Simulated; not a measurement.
# MgH2 (Pbcn): H_i (6-fold void), q = +1, part 2 of 2

One charge state (+1) of a self-interstitial in MgH2 (Pbcn), run in a cell of 96 host atoms with 1 H put in.

Plane-wave PAW DFT, PBEsol; relaxation and single points of a defect supercell at fixed charge in a uniform background.

So far. Step 2 (Relaxation, PBEsol): Among the atoms that came to bonding distance: H5–H97 0.79 Å (from 1.97).

### 3. Single point on the relaxed structure

Level of this step: plane-wave PAW DFT, PBEsol; single point of a charged defect supercell on the structure relaxed with PBEsol.

Defect states can disperse in a cell of this size, so the energy is taken again at a 2×2×2 shifted mesh, on the relaxed structure. This run also reports how far each state near the gap is spread.

The sampling is now a 2×2×2 shifted mesh.

File qp1.point/input.yaml:

```yaml
crystal:
  checkpoint: "../qp1.relax.run"
  host: checkpoint
total_charge: 1
basis:
  ecutwfc: 420
  xc_grid: 2
hamiltonian:
  xc: pbesol
kpoints:
  mp_grid: { grid: [2, 2, 2], shift: [0.5, 0.5, 0.5] }
scf:
  occupations: { method: fermi_dirac, width: 0.01 }
  max_iter: 60
output:
  forces: true
  eigenvalues: true
  charged_corrections:
    epsilon: [4.23, 4.33, 4.34]
    static_epsilon: [11.82, 11.4, 11.83]
    defect_position: [0.255245, 0.312517, 0.117959]
  eigenstates: { localisation: true }
  populations: true
  band_densities: [{ bands: [v1, v1] }, { bands: [c1, c1] }]
  write_density: true
  write_potential: true
  volumetric_format: npy
checkpoint:
  read: "../qp1.relax.run"
  write: "../qp1.point.run"
  compress: false
  write_wavefunctions: false
  write_every: 100000
```

Run with:

```sh
$ dft run input.yaml --threads 4 --pin off --max-ram 7536MiB --backend cpu --events-out ev --progress --plain --runs-dir out
```

Numbers of over 12 decimals in the logs are rounded to 6 here.

Output:

```text
[...]
crystal.checkpoint: the structure is that of <dir>, a `relax` run, at its step 16: its result, under pbesol at a charge of 1 e; 97 atoms read, 0 with a starting moment; crystal.structure_sha256 for this input is
[...]
Crystal: 97 atoms, lattice volume = 945.341 Å³
Basis set: ecut = 420 eV, 18469 PW (Γ), exchange–correlation on 120×150×144 points (8 copies of the dense FFT grid, shifted against one another)
Bands: 289, of which v1, the nominal top of the filled ones, is band 192 counted from 1 (191 counted from 0)
Symmetry: 1 space group operations
[...]
k-points: 4 of 8 (time reversal used)
[...]
iter 1 solved again at ethr=2.90e-8 eV; its pass at ethr=3.10e-3 eV (dr2=1.11e-4 eV) is discarded
[...]
SCF iter   4: F=-62223.931147 eV  HF=-62223.931147 eV  |F-HF|=1.75e-9  |Δ(HF+E_count)|=   1.79e-7  Δρ=8.52e-7  dr2=4.86e-9  ethr=2.60e-11  ⟨swp⟩=15.2  Hψ=8078  notcnv=0
SCF 1 converged in 4 iterations: F = -62223.931147 eV  dr2 = 4.86e-9
[...]
SCF converged after 4 iterations
Free energy (F): -62223.931147 eV
[...]
Internal energy: -62223.931147 eV  (E = F + TS)
E sigma→0 (E₀):  -62223.931147 eV
Fermi energy:    4.113833 eV
[...]
--- Forces (eV/Å), atoms counted from 1 ---
  atom   1  Mg     0.00181517    -0.00148727    -0.00275407
  atom   2  Mg     0.00086213    -0.00228928    -0.00008608
  atom   3  Mg    -0.00055177     0.00096827     0.00069732
  [... 1 atom left out ...]
  atom   5  H     -0.00044314     0.00063073    -0.00134926
  atom   6  H      0.00222019    -0.00201503    -0.00163007
  [... 1 atom left out ...]
  atom   8  H     -0.00022699     0.00153224     0.00080441
  [... 1 atom left out ...]
  atom  10  H      0.00070754    -0.00322496     0.00195830
  atom  11  H     -0.00194806     0.00137375     0.00229898
  [... 7 atoms left out ...]
  atom  19  H     -0.00222094     0.00275142    -0.00111719
  [... 30 atoms left out ...]
  atom  50  Mg    -0.00408446     0.00275784    -0.00073249
  [... 46 atoms left out ...]
  atom  97  H      0.00431914    -0.00125946     0.00053039
  max |Σ_I F_I| component: 2.92e-6 eV/Å
[...]
F Makov-Payne    = n/a  (the rows are of the electrons' constant alone; dft place-levels tells what screens the charge)
[...]
--- Band table (eV) ---
[...]
[... further k-points left out ...]
--- Löwdin populations: 97 sites ---
  site symbol       q [e]
     0     Mg      8.5804
     1     Mg      8.5696
     2     Mg      8.5688
  [... 1 atom left out ...]
     4      H      0.9997
     5      H      1.6584
  [... 1 atom left out ...]
     7      H      1.6596
  [... 1 atom left out ...]
     9      H      1.6674
    10      H      1.6650
  [... 7 atoms left out ...]
    18      H      1.6638
  [... 30 atoms left out ...]
    49     Mg      8.5703
  [... 46 atoms left out ...]
    96      H      1.0404
  spilling = 0.007245 (of n_electrons = 384.000000)
--- Band densities, each state counted as filled ---
  window                                       electrons  max residual (eV)  cut levels
  bands: [v1, v1]                               2.000000             1.5e-9           0
  bands: [c1, c1]                               2.000000             1.5e-4           0
```

The job ended after 85 s (4 threads of Arm Neoverse V1, shared host; peak memory 4.7 GiB; 5.3 min of CPU time).

Under PBEsol at a 2×2×2 shifted mesh the largest force component on this structure is 0.00 eV/Å.

From eigenstates.tsv, first k-point; energies on the run's zero. The participation number counts the atoms that a state is spread over, of 97; bands count from 0.

| spin | band | energy (eV) | occupation | participation | largest share on | share |
| --- | --- | --- | --- | --- | --- | --- |
| both | 186 | 1.889 | 2.00 | 54.2 | H81 | 0.04 |
| both | 187 | 1.937 | 2.00 | 46.5 | H9 | 0.05 |
| both | 188 | 1.993 | 2.00 | 60.6 | H43 | 0.03 |
| both | 189 | 2.036 | 2.00 | 55.3 | H82 | 0.03 |
| both | 190 | 2.084 | 2.00 | 58.5 | H18 | 0.03 |
| both | 191 | 2.131 | 2.00 | 61.0 | H17 | 0.03 |
| both | 192 | 6.117 | 0.00 | 86.5 | H5 | 0.03 |
| both | 193 | 6.271 | 0.00 | 66.7 | H5 | 0.05 |
| both | 194 | 6.393 | 0.00 | 75.3 | H5 | 0.03 |
| both | 195 | 6.531 | 0.00 | 83.6 | H5 | 0.02 |
| both | 196 | 6.644 | 0.00 | 76.7 | H97 | 0.03 |

Under PBEsol at the first k-point of a 2×2×2 shifted mesh, the highest filled state is spread over 61 of 97 atoms, and the lowest empty one, 3.99 eV above it, is spread over 86 of 97 atoms.

Löwdin populations of the atoms near the centre, and their excess over far atoms of the same element, which can also hold differences between inequivalent host sites (the log counts sites from 0):

| atom | distance from the centre (Å) | electrons | excess |
| --- | --- | --- | --- |
| H97 | 1.56 | 1.040 | -0.627 |
| H8 | 1.83 | 1.660 | -0.007 |
| H10 | 1.92 | 1.667 | 0.000 |
| H11 | 1.92 | 1.665 | -0.002 |
| H19 | 1.95 | 1.664 | -0.003 |
| H6 | 2.07 | 1.658 | -0.009 |
| Mg2 | 2.31 | 8.570 | 0.001 |
| H5 | 2.33 | 1.000 | -0.667 |

Smooth density of the highest filled band in the ac plane at fractional y = 0.313, through the centre, with atoms of Mg and H within 0.45 Å of it.

Values in units of 1e-2 Å⁻³, 13 rows by 16 columns, each cell a mean:
```
0.1 0.0 0.0 0.0 0.1 0.8 1.9 0.6 0.1 0.0 0.0 0.0 0.1 0.8 1.6 0.4
0.2 0.5 0.5 0.2 0.1 0.2 0.3 0.2 0.1 0.4 0.5 0.2 0.1 0.2 0.3 0.1
0.4 2.1 2.1 0.4 0.1 0.0 0.0 0.0 0.4 2.2 2.1 0.4 0.1 0.0 0.0 0.0
0.2 0.7 0.6 0.2 0.0 0.0 0.0 0.0 0.3 0.8 0.7 0.2 0.0 0.0 0.0 0.0
0.1 0.1 0.1 0.0 0.0 0.0 0.0 0.0 0.1 0.1 0.1 0.0 0.0 0.0 0.0 0.0
0.0 0.0 0.0 0.0 0.0 0.1 0.2 0.1 0.0 0.0 0.0 0.0 0.0 0.1 0.2 0.1
0.1 0.0 0.0 0.0 0.1 0.7 1.5 0.4 0.1 0.0 0.0 0.0 0.1 0.9 1.8 0.5
0.1 0.1 0.1 0.0 0.1 0.7 1.2 0.4 0.1 0.1 0.1 0.0 0.1 0.7 1.2 0.4
0.1 0.5 0.6 0.2 0.0 0.1 0.1 0.1 0.1 0.6 0.7 0.2 0.0 0.1 0.1 0.0
0.2 0.8 0.9 0.2 0.0 0.0 0.0 0.0 0.2 0.9 1.0 0.2 0.0 0.0 0.0 0.0
0.1 0.1 0.1 0.0 0.0 0.0 0.1 0.0 0.1 0.2 0.2 0.0 0.0 0.0 0.1 0.0
0.0 0.1 0.1 0.0 0.0 0.0 0.1 0.1 0.1 0.0 0.1 0.0 0.0 0.0 0.1 0.1
0.0 0.0 0.1 0.0 0.1 0.3 0.6 0.3 0.1 0.0 0.1 0.0 0.1 0.3 0.5 0.2
```
Columns run along a (9.0 Å), rows up along c (9.8 Å). Atoms in or near the plane, at fractional coordinates: Mg at (0.00, 0.12), H at (0.12, 0.29), H at (0.38, 0.46), Mg at (0.99, 0.63), H at (0.11, 0.79), H at (0.39, 0.96), Mg at (0.53, 0.11), H at (0.61, 0.29), H at (0.89, 0.46), Mg at (0.50, 0.62), H at (0.61, 0.79), H at (0.88, 0.96).

Smooth density of the lowest empty band in the ac plane at fractional y = 0.313, through the centre, with atoms of Mg and H within 0.45 Å of it.

Values in units of 1e-2 Å⁻³, 13 rows by 16 columns, each cell a mean:
```
0.2 0.3 0.3 0.3 0.2 0.2 0.2 0.2 0.2 0.3 0.3 0.3 0.2 0.2 0.1 0.1
0.1 0.2 0.3 0.4 0.5 0.6 0.6 0.4 0.3 0.3 0.3 0.4 0.5 0.5 0.4 0.2
0.2 0.2 0.1 0.2 0.4 0.5 0.6 0.4 0.2 0.2 0.2 0.2 0.3 0.4 0.4 0.3
0.2 0.3 0.2 0.1 0.1 0.1 0.2 0.2 0.2 0.4 0.3 0.2 0.1 0.1 0.1 0.2
0.2 0.2 0.2 0.1 0.1 0.1 0.2 0.2 0.2 0.3 0.3 0.2 0.1 0.1 0.1 0.1
0.2 0.1 0.1 0.1 0.2 0.4 0.5 0.3 0.1 0.1 0.1 0.0 0.1 0.2 0.3 0.2
0.4 0.4 0.3 0.2 0.2 0.3 0.4 0.2 0.2 0.3 0.3 0.2 0.2 0.1 0.1 0.2
0.3 0.6 0.6 0.5 0.3 0.2 0.2 0.2 0.3 0.5 0.6 0.6 0.5 0.4 0.2 0.2
0.1 0.2 0.4 0.3 0.3 0.3 0.3 0.2 0.2 0.3 0.4 0.4 0.4 0.4 0.3 0.2
0.2 0.2 0.2 0.1 0.1 0.1 0.1 0.1 0.2 0.2 0.2 0.1 0.1 0.1 0.1 0.2
0.2 0.4 0.3 0.3 0.3 0.4 0.5 0.4 0.3 0.5 0.5 0.3 0.1 0.1 0.2 0.2
0.2 0.2 0.2 0.2 0.5 0.9 1.1 0.6 0.5 0.3 0.3 0.2 0.2 0.3 0.4 0.2
0.2 0.2 0.1 0.1 0.2 0.4 0.6 0.4 0.1 0.1 0.1 0.1 0.1 0.2 0.3 0.3
```
Columns run along a (9.0 Å), rows up along c (9.8 Å). Atoms in or near the plane, at fractional coordinates: Mg at (0.00, 0.12), H at (0.12, 0.29), H at (0.38, 0.46), Mg at (0.99, 0.63), H at (0.11, 0.79), H at (0.39, 0.96), Mg at (0.53, 0.11), H at (0.61, 0.29), H at (0.89, 0.46), Mg at (0.50, 0.62), H at (0.61, 0.79), H at (0.88, 0.96).

Valence density in the ac plane at fractional y = 0.313, through the centre, with atoms of Mg and H within 0.45 Å of it. It is the smooth field of the valence electrons, not physical close to the nuclei.

Ten steps, logarithmic in the rise over the least value, from '_' (0 e/Å³) to '@' (20 e/Å³), each cell a mean:
```
______________..::----::..______________..--==--..
________________..----..________________..::--::..
______..________......____________________......__
__..::::..__________________..::::..______________
..::--==::..______________..::==--..______________
..::----::________________..::--::..______________
..........______________..........______________..
**--..________________--++++..________________--**
@@**..______________..**@@%%--________________++@@
##==..______________..++%%##::________________--##
::..______________......--::________________....::
________________..::::..________________..::::::..
______________..::==--::..______________..--==--..
______________..::----..________________..::--::..
______..________........__________________......__
__..::::....________________..::::..______________
__::--==::..______________..::==--..______________
__..----::..______________..::--::..______________
..........________________........________________
++--..__________________--==--..______________..++
@@**..________________::##@@%%::______________==%%
%%++..________________--%%@@%%::______________--##
--..______________......==++==..____________....::
________________..::::....______________..::::::..
```
Columns run along a (9.0 Å), rows up along c (9.8 Å). Atoms in or near the plane, at fractional coordinates: Mg at (0.00, 0.12), H at (0.12, 0.29), H at (0.38, 0.46), Mg at (0.99, 0.63), H at (0.11, 0.79), H at (0.39, 0.96), Mg at (0.53, 0.11), H at (0.61, 0.29), H at (0.89, 0.46), Mg at (0.50, 0.62), H at (0.61, 0.79), H at (0.88, 0.96).

From the caveats of place-levels on the PBEsol run of this state at a 2×2×2 shifted mesh, each cut to its opening words:

- charge +1: it parts from the run at its places by a charge that spreads by about 3.6 Å along one vector (1.7 Å or more is wide), by its potential at epsilon [4.23, 4.33, [...]
- charge +1: its displacements don't fall off away from the defect: farther atoms stand 0.038 Å off the host's places

### 4. Outcome

| Quantity | Value |
| --- | --- |
| charge | +1 |
| total moment | none, the run has no spin polarisation |
| energy gained in the first finished relaxation of this state as set up | 3.00 eV, from the start as set up |
| largest displacement from the places given at the start | 1.56 Å |
| neighbours of H97 | H 0.79, Mg 2.17, H 2.23, Mg 2.32, Mg 2.35, H 2.42 Å |
| highest filled state at the first k-point | spread over 61 of 97 atoms |
| lowest empty state at the first k-point | 3.99 eV above it, spread over 86 of 97 atoms |

**Reading.** At charge +1 the cell relaxes by 3.00 eV from its start (a figure that depends in part on that start) in its first finished relaxation; after the last one (PBEsol) atoms stand up to 1.56 Å from the places given at the start; at the first k-point the highest filled state is spread over 61 of 97 atoms and the lowest empty one lies 3.99 eV above it. place-levels (PBEsol) holds charge +1 at 0 μB, and puts (+1/0) at 3.14 eV (no change of the lowest state) above the valence top, with a gap of 3.40 eV. The energy fell by 2.999 eV from the randomly displaced start; against the sites as typed, H97 ends farthest off, by 1.56 Å, once the mean shift is taken out. H97 ends 1.56 Å from where it was put, so the defect's name tells the start alone. Against a neutral run at the same places, place-levels reads the difference in charge as wide (3.61 Å where it is widest against the cell, wide from 1.70 Å); the carrier so read can be that of either run. Limits: the images are only 9.0 Å apart; PBEsol makes the gap too small and tends to spread out bound carriers.

[Logs are printed without paths, hosts, clocks, repeated set-up lines and the standing remarks that a program may print on its own settings, such as how far it seeks lower states.]

[Hosts, paths, dates, database ids (printed as entryN), source tags and the programs' standing remarks are cut or masked in the printed files.]

[A defect's name tells the site on which it was built; relaxed atoms can leave that site.]

[For some hosts the program warned that the k-mesh of the response run may be too coarse for force constants and the static dielectric constant; such warnings are not shown here.]
